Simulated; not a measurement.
# Zn_Si in Si3N4 (P6_3/m), charge +1, part 2 of 2

Aim: the structure, spin and electronic states of Zn_Si in Si3N4 (P6_3/m) with charge +1. The model is a cell of 126 host atoms with 1 Si taken out and 1 Zn put in.

Plane-wave PAW DFT, PBEsol; relaxation and single points of a defect supercell at fixed charge in a uniform background.

So far: Starting point; Relaxation, PBEsol.

### 3. Single point

Level of this step: plane-wave PAW DFT, PBEsol; single point of a charged defect supercell on the structure relaxed with PBEsol; PAW set soft_1.

Defect states can disperse in a cell of this size, so the energy is taken again at a 2×2×2 shifted mesh, on the relaxed structure. This run also reports how far each state near the gap is spread, and the spin density at the nuclei.

The sampling is now a 2×2×2 shifted mesh.

Input file qp1_M1.point/input.yaml:

```yaml
crystal:
  checkpoint: "../qp1_M1.relax.run"
  host: checkpoint
total_charge: 1
basis:
  ecutwfc: 420
  xc_grid: 2
hamiltonian:
  xc: pbesol
  pseudopotentials: { kind: paw, paw: { folder: soft_1 }, xc_functional: pbe }
kpoints:
  mp_grid: { grid: [2, 2, 2], shift: [0.5, 0.5, 0.5] }
magnetization:
  spin_polarized: true
  initial_magnetization: 1
  spin_locking: { lock_magnetization: hard }
scf:
  occupations: { method: fermi_dirac, width: 0.01 }
  max_iter: 100
output:
  forces: true
  eigenvalues: true
  charged_corrections:
    epsilon: [4.29, 4.29, 4.37]
    static_epsilon: [8.29, 8.29, 8.25]
    defect_position: [0.352834, 0.473222, 0.583333]
  eigenstates: { localisation: true }
  populations: true
  efg: {}
checkpoint:
  read: "../qp1_M1.relax.run"
  write: "../qp1_M1.point.run"
  compress: false
  write_wavefunctions: false
  write_every: 100000
```

The run is started by

```bash
> dft run input.yaml --threads 4 --pin off --max-ram 15073MiB --backend cpu --events-out ev --progress --plain --runs-dir out
```

Numbers of over 12 decimals in the logs are rounded to 6 here.

What it wrote:

```text
[...]
crystal.checkpoint: the structure is that of <dir>, a `relax` run, at its step 7: its result, under pbesol at a charge of 1 e; 126 atoms read, 0 with a starting moment; crystal.structure_sha256 for this input is
[...]
Crystal: 126 atoms, lattice volume = 1318.628 Å³
Basis set: ecut = 420 eV, 25805 PW (Γ), exchange–correlation on 180×180×120 points (8 copies of the dense FFT grid, shifted against one another)
Bands: 418, of which v1, the nominal top of the filled ones, is band 292 counted from 1 (291 counted from 0)
Symmetry: 1 space group operations
[...]
k-points: 4 of 8 (time reversal used)
[...]
Stability of the state it starts from, as read at its close in the collinear treatment: not read negative (Ritz values of 1 − χ₀K, real part plus size of imaginary part, from 0.54 to 0.86, by its mixing steps under no symmetry); [...]
Starting moments: Σ|m| = 1 μB on 126 of 126 sites; this step starts from the density that it was given
[...]
iter 1 solved again at ethr=4.29e-5 eV; its pass at ethr=3.10e-3 eV (dr2=2.50e-1 eV) is discarded
SCF iter   1: F=—  HF=-63625.498929 eV  |F-HF|=—  |Δ(HF+E_count)|=         —  Δρ=2.15e-3 (↑2.15e-3 ↓1.25e-3)  dr2=2.52e-1  dr2_m=1.77e-2  M=1.000 μB ∫|m|=1.764 μB  β_m=0.30  ethr=4.29e-5  ⟨swp⟩=7.0  Hψ=24579  notcnv=0
[...]
spin=Collinear: Kerker preconditioning applied to the charge; magnetization (m = ρ↑ − ρ↓) channel mixes plain (no charge-response kernel on spin).
SCF iter   2: F=—  HF=-63625.490865 eV  |F-HF|=—  |Δ(HF+E_count)|=   8.06e-3  Δρ=7.21e-4 (↑4.63e-4 ↓7.21e-4)  dr2=2.32e-2  dr2_m=2.73e-3  M=1.000 μB ∫|m|=1.883 μB  β_m=0.31  ethr=4.29e-5  ⟨swp⟩=1.8  Hψ=3610  notcnv=0
[...]
SCF iter  20: F=-63625.488464 eV  HF=-63625.488464 eV  |F-HF|=7.34e-9  |Δ(HF+E_count)|=   2.49e-9  Δρ=4.51e-7 (↑4.51e-7 ↓1.71e-7)  dr2=8.26e-9  dr2_m=5.18e-10  M=1.000 μB ∫|m|=1.656 μB  ethr=5.41e-12  ⟨swp⟩=3.0  Hψ=7008  notcnv=0
SCF 1 converged in 20 iterations: F = -63625.488464 eV  dr2 = 8.26e-9
[...]
SCF converged after 20 iterations
[...]
Magnetization: 1.0000 μB (292.0000 up, 291.0000 down)
Absolute magnetization: 1.6646 μB (∫|ρ↑−ρ↓|, with the PAW one-centre terms)
[...]
Per-site moments (μB) at R_I (Å): [(2.3220494052856678e-5, 0.714228), (0.000129344, 0.692368), (5.0415691379218386e-5, 0.712766), [... 123 left out ...]
Free energy (F): -63625.488464 eV
[...]
Internal energy: -63625.481230 eV  (E = F + TS)
E sigma→0 (E₀):  -63625.484847 eV
Entropy (-TS):   -0.007235 eV (-0.057 meV/atom)
Fermi energy:    7.935970 (↑ 7.942720, ↓ 7.916648) eV
[...]
--- Forces (eV/Å), atoms counted from 1 ---
  atom   1  Si     0.06225294    -0.06951053    -0.01306580
  atom   2  Si    -0.00358103     0.01153067     0.06684262
  [... 41 atoms left out ...]
  atom  44  Zn    -0.03302802     0.01413923    -0.00721618
  [... 7 atoms left out ...]
  atom  52  Si    -0.03578174     0.13747441    -0.00327737
  [... 3 atoms left out ...]
  atom  56  Si    -0.11064642    -0.03766395     0.01881039
  [... 5 atoms left out ...]
  atom  62  N      0.05747964    -0.06627300    -0.01522482
  [... 4 atoms left out ...]
  atom  67  N     -0.02714492    -0.08338827     0.00571669
  [... 3 atoms left out ...]
  atom  71  N      0.01480448     0.04554951    -0.01503978
  [... 11 atoms left out ...]
  atom  83  N      0.02528146     0.01520735    -0.01009988
  [... 2 atoms left out ...]
  atom  86  Si     0.01817814     0.01453426    -0.08478453
  [... 26 atoms left out ...]
  atom 113  N     -0.01172591     0.04095566     0.01195351
  [... 13 atoms left out ...]
  max |Σ_I F_I| component: 8.32e-6 eV/Å
--- PAW observables at the nuclei: V_zz in 10²¹ V/m², potentials from the cell's mean, atoms counted from 1 ---
  [... 2 lines on atoms farther from the defect left out ...]
  atom   2  Si V_zz =    -1.965745   η = 0.4540   by run symmetry: allowed
            electrostatic potential = -1360.162393 V   contact ρ = 12820.582662 e/Å³   contact ρ_s (e/Å³): all electrons -0.066348, valence -0.064843
  [... 82 lines on atoms farther from the defect left out ...]
  atom  44  Zn V_zz =    -1.625232   η = 0.4932   by run symmetry: allowed
[...]
atom  52  Si V_zz =    -0.877766   η = 0.6020   by run symmetry: allowed
[...]
atom  56  Si V_zz =    +1.227437   η = 0.7638   by run symmetry: allowed
[...]
atom  62  N  V_zz =    +4.161691   η = 0.8278   by run symmetry: allowed
[...]
atom  67  N  V_zz =    -2.514705   η = 0.2076   by run symmetry: allowed
[...]
atom  71  N  V_zz =    -1.240034   η = 0.8153   by run symmetry: allowed
[...]
atom  83  N  V_zz =    -4.556080   η = 0.0540   by run symmetry: allowed
[...]
atom  86  Si V_zz =    -1.935399   η = 0.4774   by run symmetry: allowed
[...]
atom 113  N  V_zz =    -1.204690   η = 0.8320   by run symmetry: allowed
[...]
F Makov-Payne    = n/a  (the rows are of the electrons' constant alone; dft place-levels tells what screens the charge)
[...]
--- Band table (eV; the first three rows and the last of 8) ---
[...]
[... further k-points left out ...]
--- Löwdin populations: 126 sites ---
  site symbol       q [e]    m [muB]
     0     Si      2.6364     0.0002
     1     Si      2.6602    -0.0039
  [... 41 atoms left out ...]
    43     Zn     10.4418     0.0201
  [... 7 atoms left out ...]
    51     Si      2.6462    -0.0049
  [... 3 atoms left out ...]
    55     Si      2.6479    -0.0076
  [... 5 atoms left out ...]
    61      N      5.8804     0.5027
  [... 4 atoms left out ...]
    66      N      5.9726    -0.1222
  [... 3 atoms left out ...]
    70      N      5.9984     0.1173
  [... 11 atoms left out ...]
    82      N      5.8872     0.0076
  [... 2 atoms left out ...]
    85     Si      2.6601    -0.0040
  [... 26 atoms left out ...]
   112      N      5.9967     0.1233
  [... 13 atoms left out ...]
  spilling = 0.013984 (of n_electrons = 583.000000)
```

It took 13 min on 4 threads of Arm Neoverse V1, shared host; peak memory 10 GiB; 49 min of CPU time.

Reading the cycles: dr2 is the Hartree energy of the density residual (eV), the measure of convergence; HF is the Harris–Foulkes estimate of the energy, which meets the free energy F at convergence.

Under PBEsol at a 2×2×2 shifted mesh the largest force component on this structure is 0.18 eV/Å, so it isn't at rest in these settings.

States next to the filling edge at the first k-point, on the run's own zero (eigenstates.tsv). The participation number counts the atoms that a state is spread over, of 126; bands count from 0.

```csv
spin,band,energy (eV),occupation,participation,largest share on,share
down,285,7.596,1.00,29.0,N108,0.10
down,286,7.628,1.00,44.5,N65,0.06
down,287,7.673,1.00,38.1,N113,0.08
down,288,7.736,1.00,43.4,N21,0.05
down,289,7.804,1.00,34.1,N71,0.10
down,290,7.855,1.00,40.3,N67,0.08
down,291,7.948,0.04,19.2,N113,0.15
down,292,8.127,0.00,5.1,N62,0.41
down,293,12.667,0.00,92.4,Si3,0.02
down,294,12.746,0.00,112.2,Si53,0.02
down,295,12.777,0.00,94.0,Si100,0.03
up,286,7.553,1.00,46.0,N113,0.08
up,287,7.639,1.00,43.8,N66,0.07
up,288,7.674,1.00,42.9,N106,0.05
up,289,7.722,1.00,35.4,N23,0.07
up,290,7.777,1.00,38.6,N71,0.10
up,291,7.835,1.00,45.7,N66,0.06
up,292,7.955,0.23,13.6,N67,0.24
up,293,12.663,0.00,92.4,Si3,0.02
up,294,12.742,0.00,112.2,Si53,0.02
up,295,12.774,0.00,94.6,Si100,0.03
up,296,12.938,0.00,85.3,Si102,0.02
```

Löwdin populations of the atoms near the centre, and their excess over far atoms of the same element, which can also hold differences between inequivalent host sites (the log counts sites from 0):

```csv
atom,distance from the centre (Å),electrons,excess
Zn44,0.03,10.442,-
N62,1.89,5.880,-0.015
N71,1.91,5.998,0.103
N67,1.91,5.973,0.078
N113,1.91,5.997,0.102
Si2,2.91,2.660,0.023
Si86,2.91,2.660,0.023
Si56,3.06,2.648,0.011
```

The largest moments in the atoms' spheres: N62 0.32, N104 0.07, N67 -0.07, N113 0.07, N20 0.07, N71 0.07 μB.

Contact couplings A = (2/3) μ0 ge μB gN μN ρs / (2S h), for each element's most abundant magnetic isotope:

```csv
atom,isotope,distance from the centre (Å),contact spin density (e/Å³),A (MHz)
Si52,29Si,3.08,-0.136,17.9
Si56,29Si,3.06,-0.136,17.9
Zn44,67Zn,0.03,-0.393,-16.3
N62,14N,1.89,0.243,11.6
Si86,29Si,2.91,-0.0690,9.1
Si2,29Si,2.91,-0.0663,8.7
Si89,29Si,3.11,-0.0449,5.9
Si47,29Si,3.11,-0.0436,5.7
Si91,29Si,3.11,0.0423,-5.6
Si49,29Si,3.11,0.0421,-5.5
```

From the caveats of place-levels on the PBEsol run of this state at a 2×2×2 shifted mesh, each cut to its opening words:

- charge +1 (1 μB): it parts from the run at its places by a charge that spreads by about 3.3 Å along one vector (2 Å or more is wide), by its potential at epsilon [4.29, 4.29, [...]
- charge +1 (1 μB): a band-filling correction moves a carrier to the host's band edge, which changes its energy by -0.227 eV
- charge +1 (1 μB): its alignment with the host at atomic sites is doubtful: the mean over the far sites moves by +0.0609 eV from their farther parts to their nearer, more than [...]
- charge +1 (1 μB): its displacements don't fall off away from the defect: farther atoms stand 0.015 Å off the host's places
- charge +1 (1 μB): its moments are held at its close (magnetization.spin_locking), by a field of 0.013 eV a Bohr magneton, and its energy and levels are of the state that this [...]

### 4. Summary of results

| Property | Result |
| --- | --- |
| charge | +1 |
| total moment | 1.00 μB, locked in the input |
| energy gained in the first finished relaxation of this state as set up | 5.57 eV, from the randomly displaced start |
| largest displacement from the ideal sites | 0.18 Å |
| neighbours of Zn44 | N 1.89, N 1.89, N 1.92, N 1.92, Si 2.91, Si 2.91 Å |
| move of Zn44 off its site | 0.03 Å |
| states at the filling edge | filled in part |
| largest moment in an atom's sphere | 0.32 μB on N62 |

At charge +1 the cell relaxes by 5.57 eV from its start (a figure that depends in part on that start) in its first finished relaxation; after the last one (PBEsol) atoms stand up to 0.18 Å from the ideal sites. place-levels (PBEsol) holds charge +1 at 1 μB (lowest) and 3 μB (0.05 eV over the lowest), and puts (+1/0) at -0.04 eV (with band filling) above the valence top, with a gap of 4.19 eV. The energy fell by 5.570 eV from the randomly displaced start; against the sites as typed, N67 ends farthest off, by 0.18 Å, once the mean shift is taken out. Against a neutral run at the same places, place-levels reads the difference in charge as wide (3.30 Å where it is widest against the cell, wide from 1.98 Å); the carrier so read can be that of either run. Under PBEsol at a 2×2×2 shifted mesh, some levels at the filling edge are filled in part, under a smearing of 0.01 eV. Under PBEsol at a 2×2×2 shifted mesh, the place-levels run that reads this state adds a band-filling term of -0.23 eV, which it does where it finds carriers beyond a band edge of the host. Keep in mind: the images are only 8.7 Å apart; PBEsol makes the gap too small and tends to spread out bound carriers; force components of up to 0.18 eV/Å remain in a run at the final settings.

[Logs are printed without paths, hosts, clocks, repeated set-up lines and the standing remarks that a program may print on its own settings, such as how far it seeks lower states.]

[Hosts, paths, dates, database ids (printed as entryN), source tags and the programs' standing remarks are cut or masked in the printed files.]

[A defect's name tells the site on which it was built; relaxed atoms can leave that site.]

[For some hosts the program warned that the k-mesh of the response run may be too coarse for force constants and the static dielectric constant; such warnings are not shown here.]
